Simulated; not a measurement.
# Rb2SiF6 (Fm-3m): V_Rb, q = +1, part 2 of 2

How does the lattice of Rb2SiF6 (Fm-3m) respond to V_Rb at charge +1, and which states lie at the filling edge? The model is a cell of 36 host atoms with 1 Rb taken out.

Plane-wave PAW DFT, PBEsol; relaxation and single points of a defect supercell at fixed charge in a uniform background.

So far: Starting point; Relaxation, PBEsol.

### 3. Single point on the relaxed structure

Level of this step: plane-wave PAW DFT, PBEsol; single point of a charged defect supercell on the structure relaxed with PBEsol; PAW set soft_1.

This run also reports how far each state near the gap is spread, and the spin density at the nuclei.

Input file qp1_M2.point/input.yaml:

```yaml
crystal:
  checkpoint: "../qp1_M2.relax_smeared.run"
  host: checkpoint
total_charge: 1
basis:
  ecutwfc: 420
  xc_grid: 2
hamiltonian:
  xc: pbesol
  pseudopotentials: { kind: paw, paw: { folder: soft_1 }, xc_functional: pbe }
kpoints:
  mp_grid: { grid: [1, 1, 1] }
magnetization:
  spin_polarized: true
  initial_magnetization: 2
  spin_locking: { lock_magnetization: hard }
scf:
  occupations: { method: fermi_dirac, width: 0.01 }
  max_iter: 60
output:
  forces: true
  eigenvalues: true
  charged_corrections:
    epsilon: 1.95
    static_epsilon: 5.55
    defect_position: [0.75, 0.25, 0.25]
  eigenstates: { localisation: true }
  populations: true
  efg: {}
checkpoint:
  read: "../qp1_M2.relax_smeared.run"
  write: "../qp1_M2.point.run"
  compress: false
  write_wavefunctions: false
  write_every: 100000
```

Command:

```sh
$ dft run input.yaml --threads 4 --pin off --max-ram 15073MiB --backend cpu --events-out ev --progress --plain --runs-dir out
```

Numbers of over 12 decimals in the logs are rounded to 6 here.

Output:

```text
[...]
crystal.checkpoint: the structure is that of <dir>, a `relax` run, at its step 4: its result, under pbesol at a charge of 1 e; 35 atoms read, 0 with a starting moment; crystal.structure_sha256 for this input is
Rb: output.efg is read without spin–orbit coupling, which moves field gradients at and beside such atoms by some per cent and up to a factor of two; PAW files take it under magnetization.noncollinear and magnetization.spin_orbit
[...]
Crystal: 35 atoms, lattice volume = 596.789 Å³
Basis set: ecut = 420 eV, 11633 PW (Γ), exchange–correlation on 120×120×120 points (8 copies of the dense FFT grid, shifted against one another)
Bands: 159, of which v1, the nominal top of the filled ones, is band 123 counted from 1 (122 counted from 0)
Symmetry: 1 space group operations
[...]
k-points: 1
[...]
Stability of the state it starts from, as read at its close in the collinear treatment: not read negative (Ritz values of 1 − χ₀K, real part plus size of imaginary part, from 0.93 to 1.1, by its mixing steps under no symmetry); [...]
Starting moments: Σ|m| = 2 μB on 35 of 35 sites; this step starts from the density that it was given
[...]
SCF iter   1: F=—  HF=-44256.578837 eV  |F-HF|=—  |Δ(HF+E_count)|=         —  Δρ=3.35e-6 (↑2.27e-6 ↓3.35e-6)  dr2=7.35e-8  dr2_m=1.28e-8  M=2.000 μB ∫|m|=2.145 μB  β_m=0.30  ethr=9.43e-11  ⟨swp⟩=3.0  Hψ=518  notcnv=0
[...]
SCF iter   4: F=-44256.578837 eV  HF=-44256.578837 eV  |F-HF|=3.58e-8  |Δ(HF+E_count)|=   8.69e-9  Δρ=2.90e-6 (↑1.57e-6 ↓2.90e-6)  dr2=6.01e-8  dr2_m=1.00e-8  M=2.000 μB ∫|m|=2.145 μB  ethr=2.99e-11  ⟨swp⟩=2.0  Hψ=703  notcnv=0
SCF 1 converged in 4 iterations: F = -44256.578837 eV  dr2 = 6.01e-8
[...]
SCF converged after 4 iterations
[...]
Magnetization: 2.0000 μB (124.0000 up, 122.0000 down)
Absolute magnetization: 2.1454 μB (∫|ρ↑−ρ↓|, with the PAW one-centre terms)
[...]
Per-site moments (μB) at R_I (Å): [(-0.000621074, 1.215116), (-0.000616197, 1.214329), (-0.000614637, 1.214744), [... 32 left out ...]
Free energy (F): -44256.578837 eV
[...]
Internal energy: -44256.544761 eV  (E = F + TS)
E sigma→0 (E₀):  -44256.561799 eV
Entropy (-TS):   -0.034076 eV (-0.974 meV/atom)
Fermi energy:    -0.102242 (↑ 3.612692, ↓ -0.102242) eV
[...]
--- Forces (eV/Å), atoms counted from 1 ---
  atom   1  Rb    -0.00111712     0.00060975     0.00017477
  atom   2  Rb    -0.00049318    -0.00027216    -0.00008867
  [... 9 atoms left out ...]
  atom  12  F      0.00045348     0.00036972    -0.00079393
  [... 1 atom left out ...]
  atom  14  F      0.00105714     0.00003315     0.00035844
  [... 4 atoms left out ...]
  atom  19  F      0.00059334    -0.00099239     0.00040897
  [... 1 atom left out ...]
  atom  21  F      0.00045304    -0.00045221    -0.00039637
  atom  22  F      0.00027860     0.00082358    -0.00018933
  [... 1 atom left out ...]
  atom  24  F     -0.00046052    -0.00041341     0.00067206
  [... 1 atom left out ...]
  atom  26  F     -0.00042593    -0.00003532    -0.00003434
  [... 4 atoms left out ...]
  atom  31  F      0.00026342    -0.00080165    -0.00111574
  [... 2 atoms left out ...]
  atom  34  F     -0.00080670     0.00113801    -0.00030421
  atom  35  F     -0.00000162    -0.00090191     0.00013105
  max |Σ_I F_I| component: 4.96e-5 eV/Å
--- PAW observables at the nuclei: V_zz in 10²¹ V/m², potentials from the cell's mean, atoms counted from 1 ---
  [... 22 lines on atoms farther from the defect left out ...]
  atom  12  F  V_zz =    +8.731779   η = 0.2207   by run symmetry: allowed
            electrostatic potential = -733.895588 V   contact ρ = 3116.936392 e/Å³   contact ρ_s (e/Å³): all electrons +0.009964, valence +0.177417
  [... 2 lines on atoms farther from the defect left out ...]
  atom  14  F  V_zz =    +8.745449   η = 0.2182   by run symmetry: allowed
[...]
atom  19  F  V_zz =    +8.747192   η = 0.2151   by run symmetry: allowed
[...]
atom  21  F  V_zz =    +8.729729   η = 0.2224   by run symmetry: allowed
[...]
atom  22  F  V_zz =    +8.739593   η = 0.2217   by run symmetry: allowed
[...]
atom  24  F  V_zz =    +8.734909   η = 0.2209   by run symmetry: allowed
[...]
atom  26  F  V_zz =    +8.740032   η = 0.2186   by run symmetry: allowed
[...]
atom  31  F  V_zz =    +8.741284   η = 0.2159   by run symmetry: allowed
[...]
atom  34  F  V_zz =    +8.738511   η = 0.2178   by run symmetry: allowed
[...]
atom  35  F  V_zz =    +8.741255   η = 0.2196   by run symmetry: allowed
[...]
--- Charged-cell corrections in eV (Makov–Payne, q = +1.000 e, ε = 1.950 of the electrons, 5.550 with the ions) ---
[...]
E_corr1          = +1.244281  (monopole, q²α_M/2εL)
  F Makov-Payne    = n/a  (the rows are of the electrons' constant alone; dft place-levels tells what screens the charge)
[...]
--- Band table (eV) ---
[...]
--- Löwdin populations: 35 sites ---
  site symbol       q [e]    m [muB]
     0     Rb      8.1008    -0.0013
     1     Rb      8.1008    -0.0013
  [... 9 atoms left out ...]
    11      F      7.4503     0.0964
  [... 1 atom left out ...]
    13      F      7.4508     0.0958
  [... 4 atoms left out ...]
    18      F      7.4509     0.0957
  [... 1 atom left out ...]
    20      F      7.4503     0.0964
    21      F      7.4506     0.0960
  [... 1 atom left out ...]
    23      F      7.4505     0.0962
  [... 1 atom left out ...]
    25      F      7.4506     0.0960
  [... 4 atoms left out ...]
    30      F      7.4506     0.0960
  [... 2 atoms left out ...]
    33      F      7.4506     0.0961
    34      F      7.4507     0.0959
  spilling = 0.006025 (of n_electrons = 246.000000)
```

Wall time 6.8 s (4 threads of Arm Neoverse V2, shared host); peak memory 0.84 GiB.

The column dr2 measures how far the density is from self-consistency, as an energy; F and HF (Harris–Foulkes) agree once it is small.

From eigenstates.tsv, first k-point; energies on the run's zero. The participation number counts the atoms that a state is spread over, of 35; bands count from 0.

| spin | band | energy (eV) | occupation | participation | largest share on | share |
| --- | --- | --- | --- | --- | --- | --- |
| down | 118 | -0.149 | 0.99 | 24.3 | F22 | 0.04 |
| down | 119 | -0.108 | 0.63 | 21.2 | F34 | 0.07 |
| down | 120 | -0.108 | 0.63 | 21.2 | F26 | 0.07 |
| down | 121 | -0.106 | 0.58 | 20.5 | F16 | 0.09 |
| down | 122 | -0.105 | 0.58 | 16.7 | F24 | 0.08 |
| down | 123 | -0.105 | 0.58 | 20.4 | F21 | 0.09 |
| down | 124 | 7.527 | 0.00 | 33.9 | F13 | 0.03 |
| down | 125 | 9.822 | 0.00 | 23.6 | Rb4 | 0.09 |
| down | 126 | 9.822 | 0.00 | 23.6 | Rb6 | 0.09 |
| down | 127 | 9.972 | 0.00 | 28.8 | Rb5 | 0.08 |
| down | 128 | 10.155 | 0.00 | 20.2 | F25 | 0.09 |
| up | 118 | -0.311 | 1.00 | 21.5 | F24 | 0.07 |
| up | 119 | -0.311 | 1.00 | 21.6 | F35 | 0.06 |
| up | 120 | -0.298 | 1.00 | 23.9 | F21 | 0.05 |
| up | 121 | -0.296 | 1.00 | 19.1 | F19 | 0.08 |
| up | 122 | -0.296 | 1.00 | 16.4 | F12 | 0.07 |
| up | 123 | -0.295 | 1.00 | 19.1 | F22 | 0.07 |
| up | 124 | 7.507 | 0.00 | 33.9 | F13 | 0.03 |
| up | 125 | 9.798 | 0.00 | 23.8 | Rb4 | 0.08 |
| up | 126 | 9.798 | 0.00 | 23.8 | Rb6 | 0.09 |
| up | 127 | 9.937 | 0.00 | 28.9 | Rb5 | 0.08 |
| up | 128 | 10.139 | 0.00 | 20.2 | F25 | 0.09 |

Löwdin populations of the atoms near the centre, and their excess over far atoms of the same element, which can also hold differences between inequivalent host sites (the log counts sites from 0):

| atom | distance from the centre (Å) | electrons | excess |
| --- | --- | --- | --- |
| F26 | 3.06 | 7.451 | -0.029 |
| F21 | 3.07 | 7.450 | -0.029 |
| F31 | 3.07 | 7.451 | -0.029 |
| F12 | 3.07 | 7.450 | -0.029 |
| F19 | 3.07 | 7.451 | -0.029 |
| F22 | 3.07 | 7.451 | -0.029 |
| F35 | 3.07 | 7.451 | -0.029 |
| F14 | 3.07 | 7.451 | -0.029 |

The largest moments in the atoms' spheres: F21 0.08, F12 0.08, F24 0.08, F34 0.08, F26 0.08, F22 0.08 μB.

Isotropic hyperfine couplings from the contact spin densities (Fermi contact term with core polarisation, no dipolar part), the largest:

| atom | isotope | distance from the centre (Å) | contact spin density (e/Å³) | A (MHz) |
| --- | --- | --- | --- | --- |
| Si9 | 29Si | 3.68 | -0.108 | 7.1 |
| Si8 | 29Si | 3.69 | -0.107 | 7.1 |
| Si10 | 29Si | 3.68 | -0.107 | 7.1 |
| Si11 | 29Si | 3.68 | -0.107 | 7.1 |
| F21 | 19F | 3.07 | 0.00998 | 3.1 |
| F35 | 19F | 3.07 | 0.00998 | 3.1 |
| F24 | 19F | 3.08 | 0.00997 | 3.1 |
| F12 | 19F | 3.07 | 0.00996 | 3.1 |
| F26 | 19F | 3.06 | 0.00996 | 3.1 |
| F14 | 19F | 3.07 | 0.00994 | 3.1 |

### 4. A series in k-mesh

qp1_M2.s0/input.yaml, as its differences from qp1_M2.point/input.yaml of step 3:

```diff
@@ -11,3 +11,3 @@
 kpoints:
-  mp_grid: { grid: [1, 1, 1] }
+  mp_grid: { grid: [1, 1, 1], shift: [0.25, 0.25, 0.25] }
 magnetization:
@@ -26,8 +26,5 @@
     defect_position: [0.75, 0.25, 0.25]
-  eigenstates: { localisation: true }
-  populations: true
-  efg: {}
 checkpoint:
   read: "../qp1_M2.relax_smeared.run"
-  write: "../qp1_M2.point.run"
+  write: "../qp1_M2.s0.run"
   compress: false
```

Single points on the same structure, on Arm Neoverse V2, shared host:

| setting | threads | energy less the last (eV) | largest force (eV/Å) | SCF cycles | time | peak memory (GiB) |
| --- | --- | --- | --- | --- | --- | --- |
| 1x1x1 quarter point | 4 | 0.0047 | 0.014 | 21 | 15 s | 1.2 |
| 1x1x1 zone corner | 4 | 0.0617 | 0.020 | 28 | 10 s | 1.1 |
| 2x2x2 Gamma | 4 | -0.0026 | 0.007 | 15 | 39 s | 2.5 |
| 2x2x2 shifted | 4 | 0.0046 | 0.010 | 19 | 51 s | 2.1 |
| 3x3x3 Gamma | 4 | 0.0000 | 0.008 | 22 | 3.2 min | 3.1 |

From the caveats of place-levels on the PBEsol run of this state at the zone centre alone, each cut to its opening words:

- charge +1 (2 μB): it parts from the run at its places by a charge that spreads by about 4.1 Å along one vector (1.5 Å or more is wide), by its potential at epsilon 1.95, taken [...]
- charge +1 (2 μB): its only k-point is the zone centre, where a defect's energies can be off by tenths of an eV or more
- charge +1 (2 μB): a band-filling correction moves a carrier to the host's band edge, which changes its energy by -0.153 eV
- charge +1 (2 μB): its alignment with the host at atomic sites is doubtful: the mean over the far sites moves by +0.2236 eV from their farther parts to their nearer, more than [...]

### 5. What came out

| Quantity | Value |
| --- | --- |
| charge | +1 |
| total moment | 2.00 μB, locked in the input |
| energy gained in the first finished relaxation of this state as set up | 0.39 eV, from the randomly displaced start |
| largest displacement from the ideal sites | 0.08 Å |
| atoms nearest to the centre | F 3.06, F 3.07, F 3.07, F 3.07, F 3.07, F 3.07, F 3.07, F 3.07, F 3.07, F 3.08, F 3.08, F 3.08 Å |
| states at the filling edge | filled in part |
| largest moment in an atom's sphere | 0.08 μB on F21; 11 others come within a tenth of that |

**Reading.** At charge +1 the cell relaxes by 0.39 eV from its start (a figure that depends in part on that start) in its first finished relaxation; after the last one (PBEsol) atoms stand up to 0.08 Å from the ideal sites. place-levels (PBEsol) holds charge +1 at 2 μB (lowest) and 0 μB (0.08 eV over the lowest), and puts (+1/0) at 0.00 eV (with band filling) above the valence top, with a gap of 7.26 eV. The energy fell by 0.391 eV from the randomly displaced start; against the sites as typed, F19 ends farthest off, by 0.08 Å, once the mean shift is taken out. Against a neutral run at the same places, place-levels reads the difference in charge as wide (4.07 Å where it is widest against the cell, wide from 1.46 Å); the carrier so read can be that of either run. Under PBEsol at the zone centre alone, some levels at the filling edge are filled in part, under a smearing of 0.01 eV. Under PBEsol at the zone centre alone, the place-levels run that reads this state adds a band-filling term of -0.15 eV, which it does where it finds carriers beyond a band edge of the host. Under PBEsol the spin or a carrier reads as spread out; as far as it is, those hyperfine couplings shrink as the cell grows and aren't those of a centre alone. Fixed occupations did not converge here, and a width of 0.01 eV did. What this leaves open: sampling at the zone centre alone can move energies of charged and open-shell states by tenths of an eV or more in cells of this size; the images are only 8.4 Å apart; PBEsol makes the gap too small and tends to spread out bound carriers.

[Logs are printed without paths, hosts, clocks, repeated set-up lines and the standing remarks that a program may print on its own settings, such as how far it seeks lower states.]

[Hosts, paths, dates, database ids (printed as entryN), source tags and the programs' standing remarks are cut or masked in the printed files.]

[A defect's name tells the site on which it was built; relaxed atoms can leave that site.]

[For some hosts the program warned that the k-mesh of the response run may be too coarse for force constants and the static dielectric constant; such warnings are not shown here.]
